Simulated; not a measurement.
# SbSI (Pna2_1): the LDA gap against the k mesh of the density

Aim: see how gap, energy and time of SbSI (Pna2_1) follow the k mesh of the density.

Calculated with an electronic-structure code; DFT, LDA, plane waves, PAW.

**1. Set-up**

The structure is orthorhombic, space group Pna2_1 (No. 33). The conventional cell has a = 9.151 Å, b = 10.703 Å, c = 4.143 Å, α = 90.00°, β = 90.00°, γ = 90.00°. Nearest to Sb lie 3 S at 2.49 to 2.78 Å and 2 I at 3.07 to 3.18 Å. Nearest to S lie 3 Sb at 2.49 to 2.78 Å. Nearest to I lie 2 Sb at 3.07 to 3.18 Å. Farther neighbours and most contacts between anions are not listed.

The cell and positions are those that the Materials Project relaxed with its own functionals (PBE, PBE+U or r2SCAN), kept fixed. Spin-orbit coupling is left out unless a step names it. The default PAW set here is soft_2. Its files were made with PBE.

**2. k mesh of the density: 2×1×2**

Input file input.yaml:

```yaml
crystal:
  lattice:
    - [9.150549, 0.0, 0.0]
    - [0.0, 10.702902, 0.0]
    - [0.0, 0.0, 4.14322]
  atoms:
    - { symbol: Sb, position: [0.604376, 0.377816, 0.281016] }
    - { symbol: Sb, position: [0.395624, 0.622184, 0.781016] }
    - { symbol: Sb, position: [0.895624, 0.877816, 0.781016] }
    - { symbol: Sb, position: [0.104376, 0.122184, 0.281016] }
    - { symbol: S, position: [0.350023, 0.459803, 0.267326] }
    - { symbol: S, position: [0.649977, 0.540197, 0.767326] }
    - { symbol: S, position: [0.149977, 0.959803, 0.767326] }
    - { symbol: S, position: [0.850023, 0.040197, 0.267326] }
    - { symbol: I, position: [0.009848, 0.68223, 0.260958] }
    - { symbol: I, position: [0.990152, 0.31777, 0.760958] }
    - { symbol: I, position: [0.490152, 0.18223, 0.760958] }
    - { symbol: I, position: [0.509848, 0.81777, 0.260958] }
kpoints:
  mp_grid: { grid: [2, 1, 2] }
  band_path:
    path:
      - [0.0, 0.0, 0.0]
      - [0.5, 0.0, 0.0]
      - [0.5, 0.5, 0.0]
      - [0.0, 0.5, 0.0]
      - [0.0, 0.0, 0.5]
      - [0.5, 0.0, 0.5]
      - [0.5, 0.5, 0.5]
      - [0.0, 0.5, 0.5]
      - [0.5, 0.0, 0.15]
    npoints: 1
hamiltonian:
  xc: lda
scf:
  occupations: { method: fixed }
  n_extra_bands: 8
output:
  eigenvalues: true
```

Run with:

```
$ dft run input.yaml --threads 24 --pin off --max-ram 82944MiB --backend cuda --events-out ev --progress --plain --runs-dir out --devices 1 --max-vram 78GiB
```

Numbers of over 12 decimals in the logs are rounded to 6 here.

What it wrote:

```text
scf.n_extra_bands = 8 over 76 filled bands (N_el = 152.0): the run solves 84 bands
GPUs: using 1 of 1 available (devices: 1).
Engine: dft, aarch64-unknown-linux-gnu
Pseudopotentials: kind: paw
Pseudopotential: Sb, paw, valence charge 15, recommended cutoff 420 eV (normal), Sb.paw
Pseudopotential: S, paw, valence charge 6, recommended cutoff 420 eV (normal), S.paw
Pseudopotential: I, paw, valence charge 17, recommended cutoff 420 eV (normal), I.paw
Functional definition: SPW92
  exchange = slater_x
  correlation = pw_c
device memory: the entry about to start is reckoned to put 7.7 GiB on a device that reports 163.3 GiB free (of which the cap on the GPU budget leaves the run 78.0 GiB)
GPU FFT provider: cuFFT
GPU libraries: cuBLAS 13.8.1, cuFFT 12.4.0, cuSOLVER 12.3.2
GPU matrix products: emulated (plane waves: as basis.precision tells), large ones in fixed point in workspaces of 1.00 GiB
Crystal: 12 atoms, lattice volume = 405.776 Å³
Basis set: ecut = 420 eV, 7949 PW (Γ)
Bands: 84, of which v1, the nominal top of the filled ones, is band 76 counted from 1 (75 counted from 0)
Symmetry: 4 space group operations
Space group: Pna21 (ITA 33), of the structure as read, at distance tolerance 7.4e-5 Å
k-points: 4
Non-local potential: Sb, projectors of the file, l = 0: 2, l = 1: 2, l = 2: 2, l = 3: 2
Non-local potential: S, projectors of the file, l = 0: 2, l = 1: 2, l = 2: 2
Non-local potential: I, projectors of the file, l = 0: 2, l = 1: 2, l = 2: 2, l = 3: 2
PAW form: soft (Blöchl's): semilocal exchange-correlation on the pseudo side does not see the compensation charge
PAW frozen core: Sb, regenerated for the run's functional, and the local potential with it (the file was generated under x = pbe(κ = 0.804, μ = 0.219515), c = pbe(β = 0.066725))
PAW frozen core: S, regenerated for the run's functional, and the local potential with it (the file was generated under x = pbe(κ = 0.804, μ = 0.219515), c = pbe(β = 0.066725))
PAW frozen core: I, regenerated for the run's functional, and the local potential with it (the file was generated under x = pbe(κ = 0.804, μ = 0.219515), c = pbe(β = 0.066725))
PAW one-centre angular grid: Sb, 590 points (default); XC on 64 Gauss nodes
PAW one-centre angular grid: S, 110 points (default); XC on 64 Gauss nodes
PAW one-centre angular grid: I, 590 points (default); XC on 64 Gauss nodes
Initial density: superposition of atomic densities (neutral atoms: chi_scale 0, normalization atom), corrected by the library's trained network
Initial wavefunctions: pseudopotential atomic-orbital guess
GPU buffer pool allocated for 138240 grid points (all kernels)
GPU transforms: local potential and band sums: pruned to the plane-wave sphere, on 64×72×27
Functional: x = slater, c = lda
SCF iter   1: F=—  HF=-58248.190525 eV  |F-HF|=—  |Δ(HF+E_count)|=         —  Δρ=6.08e-3  dr2=1.59e-1  ethr=1.77e-3  ⟨swp⟩=5.0  Hψ=1182  notcnv=0  defer=22
preconditioner: auto → Resta (q_TF=auto, 2.316 Å⁻¹)  ε∞=5.4  [insulator: Δε(μ)=1.902 eV  Ē_g=7.491 eV  n_scr=82 (ndim 8)  ℏωp=15.6 eV  f_vac=0.065  ε∞_Penn≈5.4]
SCF iter   2: F=—  HF=-58248.150367 eV  |F-HF|=—  |Δ(HF+E_count)|=   4.02e-2  Δρ=2.99e-3  dr2=2.42e-2  ethr=1.04e-4  ⟨swp⟩=2.5  Hψ=581  notcnv=0  defer=22
SCF iter   3: F=—  HF=-58248.145650 eV  |F-HF|=—  |Δ(HF+E_count)|=   4.72e-3  Δρ=7.24e-4  dr2=2.59e-3  ethr=1.59e-5  ⟨swp⟩=2.5  Hψ=561  notcnv=0  defer=22
SCF iter   4: F=—  HF=-58248.145757 eV  |F-HF|=—  |Δ(HF+E_count)|=   1.07e-4  Δρ=2.33e-4  dr2=4.01e-4  ethr=1.70e-6  ⟨swp⟩=2.0  Hψ=417  notcnv=0  defer=22
SCF iter   5: F=—  HF=-58248.145219 eV  |F-HF|=—  |Δ(HF+E_count)|=   5.38e-4  Δρ=5.49e-5  dr2=2.79e-5  ethr=2.64e-7  ⟨swp⟩=2.0  Hψ=397  notcnv=0  defer=22
SCF iter   6: F=—  HF=-58248.146146 eV  |F-HF|=—  |Δ(HF+E_count)|=   9.27e-4  Δρ=1.93e-5  dr2=2.20e-6  ethr=1.83e-8  ⟨swp⟩=2.0  Hψ=546  notcnv=0  defer=21
SCF iter   7: F=—  HF=-58248.146146 eV  |F-HF|=—  |Δ(HF+E_count)|=   1.13e-7  Δρ=5.46e-6  dr2=2.06e-7  ethr=1.45e-9  ⟨swp⟩=2.0  Hψ=547  notcnv=0  defer=21
SCF iter   8: F=-58248.146146 eV  HF=-58248.146146 eV  |F-HF|=5.53e-10  |Δ(HF+E_count)|=   1.34e-8  Δρ=1.33e-6  dr2=1.23e-8  ethr=6.58e-11  ⟨swp⟩=11.0  Hψ=1404  notcnv=0
SCF 1 converged in 8 iterations: F = -58248.146146 eV  dr2 = 1.23e-8
[...]
device memory: the entry about to start is reckoned to put 11.2 GiB on a device that reports 163.3 GiB free (of which the cap on the GPU budget leaves the run 78.0 GiB)
NSCF: frozen V_eff on 9 k-points
SCF converged after 8 iterations
Free energy (F): -58248.146146 eV
Harris-Foulkes:  -58248.146146 eV  (|F-HF|=5.53e-10)
Internal energy: -58248.146146 eV  (E = F + TS)
E sigma→0 (E₀):  -58248.146146 eV
Fermi energy:    4.749466 eV
--- Per-component energies (eV) ---
  E_band       = -2509.597882
  E_kinetic    = 2004.754315
  E_local      = -16783.728122  (includes V_loc(G=0)·N_el)
  E_nonlocal   = 1236.171384
  E_hartree    = 7973.141088
  E_xc         = -1439.290826
  E_vxc        = -1246.204532  (∫ρ·V_xc dr)
  E_paw        = -38612.813579  (= ΣΔE_a)
  E_vpaw       = -3666.867123  (= ΣTr[D̂ρ^β])
  E_aug_tail   = 0.000219  (compensation charges beyond the density's cutoff)
  E_ewald      = -12632.353568
  E_core_change = 5.972944  (= ΣΔE_core)
  E_smearing   = -0.000000  (= −TS)
  E_closure    = -0.000000  (closes the sum)
  Σ components = -58248.146146   (vs F -58248.146146, Δ=0.00e0)
--- Band table (eV) ---
  k-point 0: bands = [... 72 lower, 4.2865, 4.3201, 4.5234, 4.6975, 6.6925, 6.7062, 7.1544, 7.2561, ... 4 higher]
  k-point 1: bands = [... 72 lower, 4.1279, 4.1279, 4.1859, 4.1859, 7.3478, 7.3478, 7.9589, 7.9589, ... 4 higher]
  k-point 2: bands = [... 72 lower, 4.3306, 4.3306, 4.7495, 4.7495, 6.9327, 6.9327, 6.9522, 6.9522, ... 4 higher]
  k-point 3: bands = [... 72 lower, 4.1900, 4.1900, 4.1900, 4.1900, 7.6852, 7.6852, 7.6852, 7.6852, ... 4 higher]
```

The job ended after 1.6 s (1 × NVIDIA GB200 (shared by 2 runs) with 24 threads of Arm Neoverse V2, shared host; peak memory 1.2 GiB).

The column dr2 measures how far the density is from self-consistency, as an energy; F and HF (Harris–Foulkes) agree once it is small.

Numbers from this step:

```
gap                  : 1.562 eV
valence top at       : k = (0.500, 0.000, 0.150)
conduction bottom at : S
least direct gap     : 1.689 eV
```

The gap is indirect, with the least direct gap 0.13 eV higher.

**3. k mesh of the density: 2×2×4**

input.yaml, as its differences from that of step 2:

```diff
@@ -19,3 +19,3 @@
 kpoints:
-  mp_grid: { grid: [2, 1, 2] }
+  mp_grid: { grid: [2, 2, 4] }
   band_path:
```

What it wrote:

```text
[...]
GPUs: using 1 of 1 available (devices: 1).
[...]
GPU FFT provider: cuFFT
GPU libraries: cuBLAS 13.8.1, cuFFT 12.4.0, cuSOLVER 12.3.2
[...]
Crystal: 12 atoms, lattice volume = 405.776 Å³
Basis set: ecut = 420 eV, 7949 PW (Γ)
Bands: 84, of which v1, the nominal top of the filled ones, is band 76 counted from 1 (75 counted from 0)
[... 1 set-up line as in the run before ...]
[...]
--- Band table (eV; the first three rows and the last of 12) ---
  k-point 0: bands = [... 72 lower, 4.3069, 4.3299, 4.5282, 4.7006, 6.6832, 6.7082, 7.1490, 7.2455, ... 4 higher]
  k-point 1: bands = [... 72 lower, 4.4430, 4.6050, 4.6177, 4.7058, 6.8702, 7.3042, 7.3358, 7.5089, ... 4 higher]
  k-point 2: bands = [... 72 lower, 4.1410, 4.1410, 4.2104, 4.2104, 7.3480, 7.3480, 7.9571, 7.9571, ... 4 higher]
  k-point 11: bands = [... 72 lower, 4.3999, 4.3999, 4.4065, 4.4065, 7.3528, 7.3528, 7.4092, 7.4092, ... 4 higher]
[key lines of the parts left out:]
SCF converged after 8 iterations
Free energy (F): -58248.069487 eV
Fermi energy:    4.757406 eV
```

It took 1.6 s on 1 × NVIDIA GB200 (shared by 2 runs) with 24 threads; peak memory 1.1 GiB; 5.9 s of CPU time.

Numbers from this step:

```
gap                  : 1.543 eV
valence top at       : k = (0.500, 0.000, 0.150)
conduction bottom at : S
least direct gap     : 1.677 eV
```

The gap is 1.543 eV, −0.019 eV from the run before at this level.

**4. k mesh of the density: 4×2×6 (the default)**

input.yaml, the sections that differ from step 3:

```yaml
kpoints:
  mp_grid: { grid: [4, 2, 6] }
  band_path:
    path:
      - [[0.0, 0.0, 0.0], [0.5, 0.0, 0.0], [0.5, 0.5, 0.0], [0.0, 0.5, 0.0], [0.0, 0.0, 0.0], [0.0, 0.0, 0.5], [0.5, 0.0, 0.5], [0.5, 0.5, 0.5], [0.0, 0.5, 0.5], [0.0, 0.0, 0.5]]
      - [[0.5, 0.0, 0.0], [0.5, 0.0, 0.5]]
      - [[0.0, 0.5, 0.0], [0.0, 0.5, 0.5]]
      - [[0.5, 0.5, 0.0], [0.5, 0.5, 0.5]]
    npoints: 10
scf:
  occupations: { method: fermi_dirac, width: 0.02 }
  n_extra_bands: 8
# crystal, hamiltonian, output: as in step 3
```

What it wrote:

```text
[...]
GPUs: using 1 of 1 available (devices: 1).
[...]
GPU FFT provider: cuFFT
GPU libraries: cuBLAS 13.8.1, cuFFT 12.4.0, cuSOLVER 12.3.2
[...]
Crystal: 12 atoms, lattice volume = 405.776 Å³
Basis set: ecut = 420 eV, 7949 PW (Γ)
Bands: 84, of which v1, the nominal top of the filled ones, is band 76 counted from 1 (75 counted from 0)
[... 1 set-up line as in the run before ...]
[...]
--- Band table (eV; the first three rows and the last of 24) ---
  k-point 0: bands = [... 72 lower, 4.3037, 4.3305, 4.5290, 4.7020, 6.6846, 6.7093, 7.1476, 7.2480, ... 4 higher]
  k-point 1: bands = [... 72 lower, 4.5741, 4.5935, 4.6849, 4.7788, 7.0530, 7.1022, 7.1505, 7.1695, ... 4 higher]
  k-point 2: bands = [... 72 lower, 4.3973, 4.3986, 4.4960, 4.5127, 6.8856, 7.5726, 7.5993, 7.8611, ... 4 higher]
  k-point 23: bands = [... 72 lower, 4.3979, 4.3979, 4.4045, 4.4045, 7.3532, 7.3532, 7.4096, 7.4096, ... 4 higher]
[key lines of the parts left out:]
SCF converged after 8 iterations
Free energy (F): -58248.086702 eV
Fermi energy:    5.622306 eV
```

The job ended after 3.9 s (1 × NVIDIA GB200 (shared by 2 runs) with 24 threads; peak memory 1.3 GiB).

This step gave:

| Quantity | Value |
| --- | --- |
| gap | 1.545 eV |
| valence top at | k = (0.500, 0.000, 0.150) |
| conduction bottom at | S |
| least direct gap | 1.677 eV |

The gap is 1.545 eV, +0.002 eV from the run before at this level.

**5. k mesh of the density: 4×4×8**

input.yaml, the sections that differ from step 4:

```yaml
kpoints:
  mp_grid: { grid: [4, 4, 8] }
  band_path:
    path:
      - [0.0, 0.0, 0.0]
      - [0.5, 0.0, 0.0]
      - [0.5, 0.5, 0.0]
      - [0.0, 0.5, 0.0]
      - [0.0, 0.0, 0.5]
      - [0.5, 0.0, 0.5]
      - [0.5, 0.5, 0.5]
      - [0.0, 0.5, 0.5]
      - [0.5, 0.0, 0.15]
    npoints: 1
scf:
  occupations: { method: fixed }
  n_extra_bands: 8
# crystal, hamiltonian, output: as in step 4
```

What it wrote:

```text
[...]
GPUs: using 1 of 1 available (devices: 1).
[...]
concurrent solve slots: 23 of 24 are kept, ahead of what memory takes: no pass of the eigensolver takes more rounds on 23
[...]
GPU FFT provider: cuFFT
GPU libraries: cuBLAS 13.8.1, cuFFT 12.4.0, cuSOLVER 12.3.2
[...]
Crystal: 12 atoms, lattice volume = 405.776 Å³
Basis set: ecut = 420 eV, 7949 PW (Γ)
[...]
--- Band table (eV; the first three rows and the last of 45) ---
  k-point 0: bands = [... 72 lower, 4.3021, 4.3303, 4.5286, 4.7018, 6.6850, 6.7094, 7.1475, 7.2483, ... 4 higher]
  k-point 1: bands = [... 72 lower, 4.5639, 4.6507, 4.6704, 4.6833, 6.9543, 6.9803, 7.0787, 7.1972, ... 4 higher]
  k-point 2: bands = [... 72 lower, 4.4408, 4.6056, 4.6152, 4.7022, 6.8708, 7.3041, 7.3365, 7.5088, ... 4 higher]
  k-point 44: bands = [... 72 lower, 4.3968, 4.3968, 4.4034, 4.4034, 7.3533, 7.3533, 7.4097, 7.4097, ... 4 higher]
[key lines of the parts left out:]
SCF converged after 8 iterations
Free energy (F): -58248.093489 eV
Fermi energy:    4.836338 eV
```

The job ended after 2.4 s (1 × NVIDIA GB200 (shared by 2 runs) with 24 threads; peak memory 1.1 GiB; 14 s of CPU time).

This step gave:

| Item | Value |
| --- | --- |
| gap | 1.546 eV |
| valence top at | k = (0.500, 0.000, 0.150) |
| conduction bottom at | S |
| least direct gap | 1.678 eV |

The gap is 1.546 eV, +0.001 eV from the run before at this level.

**6. The series**

Differences are against the last row; a negative gap means that bands overlap, and a run with a band path holds that path's time. Times are wall times on 1 × NVIDIA GB200 (shared by 2 runs) with 24 threads of Arm Neoverse V2, shared host, good to a factor of about two.

```csv
k mesh of the density,gap (eV),direct gap (eV),gap error (eV),energy error (meV/atom),irreducible k,time
2×1×2,1.562,1.689,+0.016,−4.4,4,1.6 s
2×2×4,1.543,1.677,−0.003,+2.0,12,1.6 s
4×2×6,1.545,1.677,−0.001,+0.6,24,3.9 s
4×4×8,1.546,1.678,+0.000,+0.0,45,2.4 s
```

**7. What came out**

| Property | Result |
| --- | --- |
| 2×1×2 | 1.562 eV |
| 2×2×4 | 1.543 eV |
| 4×2×6 | 1.545 eV |
| 4×4×8 | 1.546 eV |

The gap holds to 0.02 eV from 2×1×2 on, the cheapest setting tried. At 2×1×2 the gap is off by +0.016 eV and the energy by −4 meV/atom. The gap is read over the mesh and added points near the edges, so meshes differ mainly through the density and, for a hybrid, the exchange operator.

[Paths, hosts, dates, memory and timing lines, banners, echoed tables and standing remarks are left out of the program output.]

[Logs are printed without paths, hosts, clocks, repeated set-up lines and the standing remarks that a program may print on its own settings, such as how far it seeks lower states.]

[Runs of the session that timed out or met a known fault of the program may be left out.]

[Cells called generated may have been cut or substituted from an entry of the Crystallography Open Database or the Materials Project.]

[Hosts, paths, dates, database ids (printed as entryN), source tags and the programs' standing remarks are cut or masked in the printed files.]
